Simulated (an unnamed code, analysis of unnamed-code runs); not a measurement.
## V_K centre in CaF2: hyperfine coupling, PBE0 with 0.4 exact exchange

Aim: the hyperfine coupling of the V_K centre in CaF2, to be set beside the measurement. Set-up: PBE0 with 0.4 exact exchange, 96-site cell, PBE lattice, 420 eV, k: the zone centre alone, relaxed with the hybrid. The model is a cell of 96 host atoms. The isotropic coupling follows from the spin density at the nucleus, the nuclear g-factor and the total spin. The share of exact exchange is raised towards the value that wide-gap hosts need.

**The experiment.** 19F of the F2- molecule, contact part, printed as 267 G: 748.3 MHz, by EPR (spin resonance) (quoted in “Geometry and charge distribution of H centres in the fluorite structure”, 1981, S Parker, K S Song, C R A Catlow and A M Stoneham, quoting earlier work (1974)). The runs below try to reproduce this.

Calculated with the unnamed code; plane-wave PAW DFT, PBE0 form with 0.4 exact exchange; relaxation of all atoms of a defect supercell.

In doubt: the hybrid run may have settled on a false gap or state (step 2), so the values of those runs are not to be relied on.

**1. The starting structure**

The cell holds 96 atoms: 32 Ca and 64 F. Its edges and angles: a = 11.021 Å, b = 11.021 Å, c = 11.021 Å, α = 90.0°, β = 90.0°, γ = 90.0°. It derives from CaF2 (space group Fm-3m). Nearest the centre at fractional (0.250, 0.375, 0.375): F6 at 0.99 Å, F12 at 0.99 Å, Ca16 at 1.95 Å, Ca27 at 1.95 Å, F33 at 3.08 Å, F31 at 3.08 Å, F22 at 3.08 Å, F20 at 3.08 Å. The cell carries charge +1.

The host's primitive cell comes from a first run (plane-wave PAW DFT, PBE; relaxation of the host's cell and atoms): vectors of 3.896, 3.896 and 3.896 Å. That is 13.94 Å³ an atom, 2.7 % over the diffraction cell's volume. The supercell is built on it.

**2. Relaxation, charge +1**

Every later number rests on the structure around the defect, so the atoms are relaxed at the host's lattice first.

relax/input.yaml reads:

```yaml
relax:
  f_tol: 0.02
  max_steps: 80
  escape_saddle: false
crystal:
  lattice:
    - [11.02087041, 0.0, 0.0]
    - [0.0, 11.02087041, 0.0]
    - [0.0, 0.0, 11.02087041]
  atoms:
    - { symbol: Ca, position: [0.0, 0.0, 0.0] }
    - { symbol: Ca, position: [0.0, 0.25, 0.25] }
    - { symbol: Ca, position: [0.25, 0.0, 0.25] }
    - { symbol: Ca, position: [0.25, 0.25, 0.0] }
    - { symbol: F, position: [0.125, 0.125, 0.125] }
    - { symbol: F, position: [0.160432773, 0.375, 0.375] }
    - { symbol: F, position: [0.375, 0.125, 0.375] }
    - { symbol: F, position: [0.375, 0.375, 0.125] }
    - { symbol: F, position: [0.125, 0.125, 0.375] }
    - { symbol: F, position: [0.125, 0.375, 0.125] }
    - { symbol: F, position: [0.375, 0.125, 0.125] }
    - { symbol: F, position: [0.339567227, 0.375, 0.375] }
[... 1 atom line left out ...]
    - { symbol: Ca, position: [0.0, 0.25, 0.75] }
[... 1 atom line left out ...]
    - { symbol: Ca, position: [0.25, 0.25, 0.5] }
    - { symbol: F, position: [0.125, 0.125, 0.625] }
[... 2 atom lines left out ...]
    - { symbol: F, position: [0.375, 0.375, 0.625] }
[... 1 atom line left out ...]
    - { symbol: F, position: [0.125, 0.375, 0.625] }
    - { symbol: F, position: [0.375, 0.125, 0.625] }
[... 1 atom line left out ...]
    - { symbol: Ca, position: [0.0, 0.5, 0.0] }
    - { symbol: Ca, position: [0.0, 0.75, 0.25] }
    - { symbol: Ca, position: [0.25, 0.5, 0.25] }
[... 1 atom line left out ...]
    - { symbol: F, position: [0.125, 0.625, 0.125] }
[... 1 atom line left out ...]
    - { symbol: F, position: [0.375, 0.625, 0.375] }
[... 1 atom line left out ...]
    - { symbol: F, position: [0.125, 0.625, 0.375] }
[... 1 atom line left out ...]
    - { symbol: F, position: [0.375, 0.625, 0.125] }
[... 1 atom line left out ...]
    - { symbol: Ca, position: [0.0, 0.5, 0.5] }
[... 1 atom line left out ...]
    - { symbol: Ca, position: [0.25, 0.5, 0.75] }
    - { symbol: Ca, position: [0.25, 0.75, 0.5] }
    - { symbol: F, position: [0.125, 0.625, 0.625] }
[... 5 atom lines left out ...]
    - { symbol: F, position: [0.375, 0.625, 0.625] }
[... 2 atom lines left out ...]
    - { symbol: Ca, position: [0.5, 0.25, 0.25] }
[... 3 atom lines left out ...]
    - { symbol: F, position: [0.625, 0.375, 0.375] }
    - { symbol: F, position: [0.875, 0.125, 0.375] }
    - { symbol: F, position: [0.875, 0.375, 0.125] }
    - { symbol: F, position: [0.625, 0.125, 0.375] }
    - { symbol: F, position: [0.625, 0.375, 0.125] }
[... 1 atom line left out ...]
    - { symbol: F, position: [0.875, 0.375, 0.375] }
    - { symbol: Ca, position: [0.5, 0.0, 0.5] }
    - { symbol: Ca, position: [0.5, 0.25, 0.75] }
[... 5 atom lines left out ...]
    - { symbol: F, position: [0.875, 0.375, 0.625] }
[... 1 atom line left out ...]
    - { symbol: F, position: [0.625, 0.375, 0.625] }
[... 2 atom lines left out ...]
    - { symbol: Ca, position: [0.5, 0.5, 0.0] }
    - { symbol: Ca, position: [0.5, 0.75, 0.25] }
[... 4 atom lines left out ...]
    - { symbol: F, position: [0.875, 0.625, 0.375] }
[... 1 atom line left out ...]
    - { symbol: F, position: [0.625, 0.625, 0.375] }
[... 3 atom lines left out ...]
    - { symbol: Ca, position: [0.5, 0.5, 0.5] }
[... 10 atom lines left out ...]
    - { symbol: F, position: [0.875, 0.875, 0.875] }
total_charge: 1
basis:
  ecutwfc: 420
  xc_grid: 2
hamiltonian:
  xc: { preset: pbe0, exx: 0.4 }
kpoints:
  mp_grid: { grid: [1, 1, 1] }
magnetization:
  spin_polarized: true
  initial_magnetization: 1
  spin_locking: { lock_magnetization: hard }
scf:
  occupations: { method: fermi_dirac, width: 0.01 }
  max_iter: 120
output:
  forces: true
checkpoint:
  write: "../relax.run"
  compress: false
  write_wavefunctions: true
  write_every: 100000
```

Command:

```bash
dft run input.yaml --threads 4 --pin off --max-ram 14131MiB --backend cpu --events-out ev --progress --plain --runs-dir out
```

Numbers of over 12 decimals in the logs are rounded to 6 here.

Output:

```text
[... repeated set-up lines and file paths are left out, and long positions are rounded to six places ...]
Engine: dft, aarch64-unknown-linux-gnu
Pseudopotentials: kind: paw
Pseudopotential: Ca, paw, valence charge 10, recommended cutoff 420 eV (normal), Ca.paw
Pseudopotential: F, paw, valence charge 7, recommended cutoff 420 eV (normal), F.paw
Functional definition: unnamed
  parameter a_1 = 0.4
  exchange = (1 - a_1)*pbe_x + a_1*exact_x
  correlation = pbe_c
Crystal: 96 atoms, lattice volume = 1338.590 Å³
Basis set: ecut = 420 eV, 26145 PW (Γ), exchange–correlation on 150×150×150 points (8 copies of the dense FFT grid, shifted against one another)
Bands: 480, of which v1, the nominal top of the filled ones, is band 384 counted from 1 (383 counted from 0)
Symmetry: 8 space group operations
Space group: Cmmm (ITA 65), of the structure as read, at distance tolerance 1.1e-4 Å
Magnetic group: BNS 65.481 (UNI 579), of the structure as read, at distance tolerance 1.1e-4 Å
k-points: 1
Non-local potential: Ca, projectors of the file, l = 0: 3, l = 1: 2, l = 2: 2
Non-local potential: F, projectors of the file, l = 0: 2, l = 1: 2, l = 2: 1
PAW form: soft (Blöchl's): semilocal exchange-correlation on the pseudo side does not see the compensation charge
PAW frozen core: Ca, regenerated for the run's functional, and the local potential with it (the file was generated under x = pbe(κ = 0.804, μ = 0.219515), c = pbe(β = 0.066725))
PAW frozen core: F, regenerated for the run's functional, and the local potential with it (the file was generated under x = pbe(κ = 0.804, μ = 0.219515), c = pbe(β = 0.066725))
PAW one-centre angular grid: Ca, 110 points (default); XC on 64 Gauss nodes
PAW one-centre angular grid: F, 110 points (default); XC on 64 Gauss nodes
Initial density: superposition of atomic densities (chi_scale 0.1, normalization cell, long waves kept (reshape's long-wave potential 0.07 eV rms))
Starting moments: Σ|m| = 1 μB on 96 of 96 sites
Initial wavefunctions: pseudopotential atomic-orbital guess
Functional: x = pbe(κ = 0.804, μ = 0.219515), c = pbe(β = 0.066725), warm-up for x = 0.6 pbe(κ = 0.804, μ = 0.219515) + 0.4 exact, c = pbe(β = 0.066725)
iter 1 solved again at ethr=4.12e-2 eV; its pass at ethr=1.00e-1 eV (dr2=3.16e2 eV) is discarded
SCF iter   1: F=—  HF=-110172.224438 eV  |F-HF|=—  |Δ(HF+E_count)|=         —  Δρ=7.90e-2 (↑7.64e-2 ↓7.90e-2)  dr2=3.20e2  dr2_m=7.65e-1  M=1.000 μB ∫|m|=1.102 μB  β_m=0.30  ethr=4.12e-2  ⟨swp⟩=3.0  Hψ=5432  notcnv=0
preconditioner: auto → none  [insulator: Δε(μ)=0.789 eV  Ē_g=15.740 eV  σ=0.010 eV  W_gap=1.00  n_scr=364 (ndim 8)  ℏωp=26.9 eV  f_vac=0.000  D(μ)=0.00/eV (n_scr^D=0)]
iter 2 solved again at ethr=3.76e-3 eV; its pass at ethr=4.12e-2 eV (dr2=2.88e1 eV) is discarded
SCF iter   2: F=—  HF=-110083.545975 eV  |F-HF|=—  |Δ(HF+E_count)|=    8.87e1  Δρ=2.29e-2 (↑2.11e-2 ↓2.29e-2)  dr2=2.90e1  dr2_m=1.07e-1  M=1.000 μB ∫|m|=1.053 μB  β_m=0.31  ethr=3.76e-3  ⟨swp⟩=14.0  Hψ=5294  notcnv=0  defer=5
spin=Collinear: Kerker preconditioning applied to the charge; magnetization (m = ρ↑ − ρ↓) channel mixes plain (no charge-response kernel on spin).
SCF iter   3: F=—  HF=-110079.596180 eV  |F-HF|=—  |Δ(HF+E_count)|=    3.95e0  Δρ=1.50e-2 (↑1.42e-2 ↓1.50e-2)  dr2=1.67e1  dr2_m=4.30e-2  M=1.000 μB ∫|m|=1.066 μB  β_m=0.65  ethr=3.76e-3  ⟨swp⟩=7.0  Hψ=2057  notcnv=0
SCF iter   4: F=—  HF=-110075.313245 eV  |F-HF|=—  |Δ(HF+E_count)|=    4.28e0  Δρ=1.54e-2 (↑5.49e-3 ↓1.54e-2)  dr2=3.51e0  dr2_m=6.75e-1  M=1.000 μB ∫|m|=1.167 μB  β_m=0.82  ethr=2.18e-3  ⟨swp⟩=14.0  Hψ=2877  notcnv=0
SCF iter   5: F=—  HF=-110076.058591 eV  |F-HF|=—  |Δ(HF+E_count)|=   7.45e-1  Δρ=1.38e-2 (↑5.19e-3 ↓1.38e-2)  dr2=4.08e0  dr2_m=3.24e-1  M=1.000 μB ∫|m|=1.151 μB  β_m=0.67  ethr=4.58e-4  ⟨swp⟩=17.0  Hψ=2742  notcnv=1
SCF iter   6: F=—  HF=-110075.593477 eV  |F-HF|=—  |Δ(HF+E_count)|=   4.65e-1  Δρ=7.76e-3 (↑1.53e-3 ↓7.76e-3)  dr2=1.58e0  dr2_m=1.78e-1  M=1.000 μB ∫|m|=1.119 μB  β_m=0.81  ethr=4.58e-4  ⟨swp⟩=7.5  Hψ=2013  notcnv=0
SCF iter   7: F=—  HF=-110075.735397 eV  |F-HF|=—  |Δ(HF+E_count)|=   1.42e-1  Δρ=1.08e-2 (↑1.75e-3 ↓1.08e-2)  dr2=1.58e0  dr2_m=3.34e-1  M=1.000 μB ∫|m|=1.157 μB  β_m=0.65  ethr=2.06e-4  ⟨swp⟩=9.5  Hψ=2162  notcnv=0  defer=2
SCF iter   8: F=—  HF=-110075.756979 eV  |F-HF|=—  |Δ(HF+E_count)|=   2.16e-2  Δρ=6.36e-3 (↑8.91e-4 ↓6.36e-3)  dr2=1.04e0  dr2_m=1.21e-1  M=1.000 μB ∫|m|=1.122 μB  β_m=0.59  ethr=2.06e-4  ⟨swp⟩=7.0  Hψ=1960  notcnv=0  defer=2
SCF iter   9: F=—  HF=-110075.779309 eV  |F-HF|=—  |Δ(HF+E_count)|=   2.23e-2  Δρ=5.72e-3 (↑7.85e-4 ↓5.72e-3)  dr2=7.98e-1  dr2_m=9.77e-2  M=1.000 μB ∫|m|=1.107 μB  β_m=0.33  ethr=1.36e-4  ⟨swp⟩=4.5  Hψ=2019  notcnv=0  defer=2
SCF iter  10: F=—  HF=-110075.785459 eV  |F-HF|=—  |Δ(HF+E_count)|=   6.15e-3  Δρ=6.44e-4 (↑3.98e-4 ↓6.44e-4)  dr2=3.32e-2  dr2_m=1.28e-3  M=1.000 μB ∫|m|=1.092 μB  β_m=0.67  ethr=1.04e-4  ⟨swp⟩=18.0  Hψ=2416  notcnv=1  defer=1
SCF iter  11: F=—  HF=-110075.788895 eV  |F-HF|=—  |Δ(HF+E_count)|=   3.44e-3  Δρ=2.06e-3 (↑2.76e-4 ↓2.06e-3)  dr2=1.07e-1  dr2_m=1.16e-2  M=1.000 μB ∫|m|=1.089 μB  β_m=0.67  ethr=4.33e-6  ⟨swp⟩=15.5  Hψ=3174  notcnv=1  defer=63
SCF iter  12: F=—  HF=-110075.788213 eV  |F-HF|=—  |Δ(HF+E_count)|=   6.83e-4  Δρ=2.41e-3 (↑1.17e-4 ↓2.41e-3)  dr2=1.15e-1  dr2_m=1.77e-2  M=1.000 μB ∫|m|=1.089 μB  β_m=0.54  ethr=4.33e-6  ⟨swp⟩=20.0  Hψ=2359  notcnv=5  defer=8
SCF iter  13: F=—  HF=-110075.786748 eV  |F-HF|=—  |Δ(HF+E_count)|=   1.46e-3  Δρ=1.13e-4 (↑9.24e-5 ↓1.13e-4)  dr2=2.34e-3  dr2_m=1.86e-5  M=1.000 μB ∫|m|=1.088 μB  β_m=0.71  ethr=4.33e-6  ⟨swp⟩=20.0  Hψ=2106  notcnv=4  defer=1
SCF iter  14: F=—  HF=-110075.788409 eV  |F-HF|=—  |Δ(HF+E_count)|=   1.66e-3  Δρ=3.19e-3 (↑8.66e-5 ↓3.19e-3)  dr2=1.81e-1  dr2_m=3.11e-2  M=1.000 μB ∫|m|=1.092 μB  β_m=0.71  ethr=3.05e-7  ⟨swp⟩=16.0  Hψ=2674  notcnv=2  defer=8
SCF iter  15: F=—  HF=-110075.786711 eV  |F-HF|=—  |Δ(HF+E_count)|=   1.70e-3  Δρ=8.36e-4 (↑5.67e-5 ↓8.36e-4)  dr2=1.33e-2  dr2_m=2.12e-3  M=1.000 μB ∫|m|=1.088 μB  β_m=0.76  ethr=3.05e-7  ⟨swp⟩=12.5  Hψ=1824  notcnv=1  defer=8
SCF iter  16: F=—  HF=-110075.786571 eV  |F-HF|=—  |Δ(HF+E_count)|=   1.41e-4  Δρ=2.19e-4 (↑2.71e-5 ↓2.19e-4)  dr2=1.07e-3  dr2_m=1.41e-4  M=1.000 μB ∫|m|=1.088 μB  β_m=0.70  ethr=3.05e-7  ⟨swp⟩=16.0  Hψ=2088  notcnv=0  defer=8
SCF iter  17: F=—  HF=-110075.786582 eV  |F-HF|=—  |Δ(HF+E_count)|=   1.18e-5  Δρ=4.20e-4 (↑1.72e-5 ↓4.20e-4)  dr2=3.16e-3  dr2_m=5.33e-4  M=1.000 μB ∫|m|=1.088 μB  β_m=0.54  ethr=1.39e-7  ⟨swp⟩=15.0  Hψ=1894  notcnv=1  defer=11  recentre
[...]
relax step   1: F+E_penalty+E_count = -110129.23031952 eV  Δ(F+E_penalty+E_count) = +0.000e0 eV  max|allowed force component| = 2.644e0 eV/Å  Δτ_max = 0.0000 Å  (72 SCF iters, accepted)
[... the SCF cycles and remarks between the steps are left out from here to the last step ...]
relax step   2: F+E_penalty+E_count = -110130.49269255 eV  Δ(F+E_penalty+E_count) = -1.262e0 eV  max|allowed force component| = 3.268e-1 eV/Å  Δτ_max = 0.1963 Å  (12 SCF iters, dr2 threshold 1.00e-4 eV, accepted)
relax step   3: F+E_penalty+E_count = -110130.65947470 eV  Δ(F+E_penalty+E_count) = -1.668e-1 eV  max|allowed force component| = 1.996e-1 eV/Å  Δτ_max = 0.0499 Å  (13 SCF iters, dr2 threshold 6.68e-6 eV, accepted)
relax step   4: F+E_penalty+E_count = -110130.66718090 eV  Δ(F+E_penalty+E_count) = -7.706e-3 eV  max|allowed force component| = 1.910e-1 eV/Å  Δτ_max = 0.0765 Å  (15 SCF iters, dr2 threshold 2.49e-6 eV, accepted)
relax step   5: F+E_penalty+E_count = -110130.69108135 eV  Δ(F+E_penalty+E_count) = -2.390e-2 eV  max|allowed force component| = 1.545e-2 eV/Å  Δτ_max = 0.0321 Å  (12 SCF iters, dr2 threshold 1.36e-5 eV, accepted)
iter 1 solved again at ethr=2.36e-11 eV; its pass at ethr=1.00e-1 eV (dr2=1.81e-7 eV) is discarded
SCF iter   1: F=—  HF=-110130.691081 eV  |F-HF|=—  |Δ(HF+E_count)|=         —  Δρ=3.07e-6 (↑3.04e-6 ↓3.07e-6)  dr2=1.84e-7  dr2_m=3.52e-10  M=1.000 μB ∫|m|=1.153 μB  β_m=0.30  ethr=2.36e-11  ⟨swp⟩=16.0  Hψ=4254  notcnv=0
SCF iter   2: F=-110130.691081 eV  HF=-110130.691081 eV  |F-HF|=3.94e-8  |Δ(HF+E_count)|=   5.98e-8  Δρ=1.88e-6 (↑1.86e-6 ↓1.88e-6)  dr2=6.29e-8  dr2_m=1.85e-10  M=1.000 μB ∫|m|=1.153 μB  ethr=2.36e-11  ⟨swp⟩=6.0  Hψ=1807  notcnv=0  defer=3
SCF 19 converged in 2 iterations: F = -110130.691081 eV  dr2 = 6.29e-8
  Residual-converged pass: ⟨swp⟩=2.0  Hψ=1658  notcnv=0  max |occ|·‖R‖ = 4.4e-6 eV (tolerance 6.7e-6 eV)  dr2=6.08e-8  dr2_m=1.86e-10  dr2_onsite=8.52e-9  max |Δocc| = 0.0e0
hybrid outer 1: dexx = +2.289e-9 eV, tail = 1.43e-7 eV
SCF iter   1: F=—  HF=-110130.691081 eV  |F-HF|=—  |Δ(HF+E_count)|=         —  Δρ=1.81e-6 (↑1.79e-6 ↓1.81e-6)  dr2=5.60e-8  dr2_m=1.90e-10  M=1.000 μB ∫|m|=1.153 μB  β_m=0.30  ethr=9.34e-11  ⟨swp⟩=16.0  Hψ=3039  notcnv=0
SCF iter   2: F=—  HF=-110130.691081 eV  |F-HF|=—  |Δ(HF+E_count)|=   1.50e-8  Δρ=1.10e-6 (↑1.08e-6 ↓1.10e-6)  dr2=1.88e-8  dr2_m=9.74e-11  M=1.000 μB ∫|m|=1.153 μB  β_m=0.51  ethr=7.30e-12  ⟨swp⟩=7.0  Hψ=1813  notcnv=0  defer=1
iter 3 solved again at ethr=1.00e-12 eV; its pass at ethr=2.44e-12 eV (dr2=3.09e-10 eV) is discarded
SCF iter   3: F=-110130.691081 eV  HF=-110130.691081 eV  |F-HF|=5.82e-11  |Δ(HF+E_count)|=   2.66e-9  Δρ=1.37e-7 (↑1.37e-7 ↓1.36e-7)  dr2=3.23e-10  dr2_m=6.30e-12  M=1.000 μB ∫|m|=1.153 μB  ethr=4.24e-12 (applied; sched 1.00e-12)  ⟨swp⟩=4.0  Hψ=3765  notcnv=0
SCF 20 converged in 3 iterations: F = -110130.691081 eV  dr2 = 3.23e-10
  Residual-converged pass: ⟨swp⟩=2.0  Hψ=1587  notcnv=0  max |occ|·‖R‖ = 8.7e-7 eV (tolerance 1.1e-6 eV)  dr2=3.59e-10  dr2_m=6.27e-12  dr2_onsite=3.81e-11  max |Δocc| = 0.0e0
hybrid outer 2: dexx = +4.205e-9 eV, tail = 7.35e-10 eV, Δε = 1.09e-5 eV (about 2.56e-6 eV left of the loop's levels), ΔF = 3.49e-4 eV/Å (tail 4.16e-4)
this state was not tested for a lower state beside it, because the functional holds exact exchange (a hybrid, or Hartree-Fock), whose exchange loop this test does not read (fock_operator); [...]
relax step   6: F+E_penalty+E_count = -110130.69108141 eV  Δ(F+E_penalty+E_count) = -5.524e-8 eV  max|allowed force component| = 1.542e-2 eV/Å  Δτ_max = 0.0000 Å  (5 SCF iters, accepted)
hybrid SCF converged: 2 outer / 5 inner (+0 warm-up), last move |dexx| = 4.20e-9 eV, tail = 7.35e-10 eV
Magnetization: 1.0000 μB (384.0000 up, 383.0000 down)
Absolute magnetization: 1.1566 μB (∫|ρ↑−ρ↓|, with the PAW one-centre terms)
Spin contamination: 0.0091 ħ² per cell (⟨S²⟩ above its minimum at these occupations)
Per-site moments (μB) at R_I (Å): [(-2.6834117537789928e-8, 0.978321), (5.7255830822380775e-5, 0.946047), (1.087447333765423e-6, 0.979113), [... 93 left out ...]
Free energy (F): -110130.691081 eV
Harris-Foulkes:  -110130.691081 eV  (|F-HF|=5.82e-11)
Internal energy: -110130.691081 eV  (E = F + TS)
E sigma→0 (E₀):  -110130.691081 eV
Fermi energy:    2.655495 (↑ 5.663181, ↓ 2.652009) eV
--- Per-component energies (eV) ---
  E_band       = -9420.179137
  E_kinetic    = 22347.790562
  E_local      = -58151.678679  (includes V_loc(G=0)·N_el)
  E_nonlocal   = 6573.885343
  E_hartree    = 20806.888016
  E_xc         = -6043.254965
  E_vxc        = -7646.902696  (∫ρ·V_xc dr)
  E_exx        = -4734.547319  (= α·E_x^exact, valence–valence)
  E_paw        = -39174.201994  (= ΣΔE_a)
  E_vpaw       = -4688.085217  (= ΣTr[D̂ρ^β])
  E_aug_tail   = 0.130027  (compensation charges beyond the density's cutoff)
  E_ewald      = -51745.440960
  E_core_change = -10.261110  (= ΣΔE_core)
  E_smearing   = -0.000000  (= −TS)
  E_closure    = -0.000001  (closes the sum)
  E_deformation_potential = 14.677890  (in the stress; not in F)
  Σ components = -110130.691081   (vs F -110130.691081, Δ=-1.46e-11)
--- Forces (eV/Å), atoms counted from 1 ---
  atom   1  Ca    -0.01541906     0.00809435     0.00809435
  atom   2  Ca     0.00951119    -0.00225872    -0.00225872
  [... 3 atoms left out ...]
  atom   6  F     -0.00470918     0.00000000     0.00000000
  [... 2 atoms left out ...]
  atom   9  F      0.00052601     0.00243272    -0.00782054
  atom  10  F      0.00052601    -0.00782054     0.00243272
  [... 1 atom left out ...]
  atom  12  F      0.00470918     0.00000000     0.00000000
  [... 3 atoms left out ...]
  atom  16  Ca    -0.00000000     0.00013380    -0.00013380
  [... 3 atoms left out ...]
  atom  20  F     -0.00052601     0.00782054    -0.00243272
  [... 1 atom left out ...]
  atom  22  F      0.00052601     0.00782054    -0.00243272
  [... 4 atoms left out ...]
  atom  27  Ca    -0.00000000    -0.00013380     0.00013380
  [... 3 atoms left out ...]
  atom  31  F     -0.00052601    -0.00243272     0.00782054
  [... 1 atom left out ...]
  atom  33  F      0.00052601    -0.00243272     0.00782054
  [... 63 atoms left out ...]
  max |Σ_I F_I| component: 2.78e-17 eV/Å
--- Band table (eV) ---
  k-point 0 ↑: bands = ["-39.6615", "-39.6596", "-39.6573", "-39.6569", [... 428 left out ...] "14.6583", "14.6585", "14.6671", "14.6765"]
  k-point 0 ↓: bands = ["-39.6613", "-39.6594", "-39.6571", "-39.6567", [... 428 left out ...] "14.6595", "14.6629", "14.6668", "14.6765"]
  guard bands above this table: 44 of the run's 480 bands. The solve was not asked for them (output.publish_guard_bands: true or output.eigenvalues: true publishes all)
--- Relaxed structure (6 steps of the walk, 6 accepted, 0 SCFs on fresh bases) ---
  F+E_penalty+E_count = -110130.69108141 eV   max|allowed force component| = 1.542e-2 eV/Å
  atoms:
    - { symbol: Ca, position: [-2.236352231022088e-7, -0.001044, -0.001044] }
    - { symbol: Ca, position: [-0.004663, 0.243131, 0.243131] }
    [... 3 atoms left out ...]
    - { symbol: F, position: [0.163814, 0.375, 0.375] }
    [... 2 atoms left out ...]
    - { symbol: F, position: [0.123229, 0.128764, 0.378739] }
    - { symbol: F, position: [0.123229, 0.378739, 0.128764] }
    [... 1 atom left out ...]
    - { symbol: F, position: [0.336186, 0.375, 0.375] }
    [... 3 atoms left out ...]
    - { symbol: Ca, position: [0.250000, 0.234152, 0.515848] }
    [... 3 atoms left out ...]
    - { symbol: F, position: [0.376771, 0.371261, 0.621236] }
    [... 1 atom left out ...]
    - { symbol: F, position: [0.123229, 0.371261, 0.621236] }
    [... 4 atoms left out ...]
    - { symbol: Ca, position: [0.250000, 0.515848, 0.234152] }
    [... 3 atoms left out ...]
    - { symbol: F, position: [0.376771, 0.621236, 0.371261] }
    [... 1 atom left out ...]
    - { symbol: F, position: [0.123229, 0.621236, 0.371261] }
    [... 63 atoms left out ...]
```

The job ended after 82 min (4 threads of Arm Neoverse V2, shared host; peak memory 6.5 GiB; 5.3 h of CPU time).

(Part 1 of 2 ends here.)

[Logs are printed without paths, hosts, clocks, repeated set-up lines and the standing remarks that a program may print on its own settings, such as how far it seeks lower states.]

[Hosts, paths, dates, database ids (printed as entryN), source tags and the programs' standing remarks are cut or masked in the printed files.]

[For some hosts the program warned that the k-mesh of the response run may be too coarse for force constants and the static dielectric constant; such warnings are not shown here.]
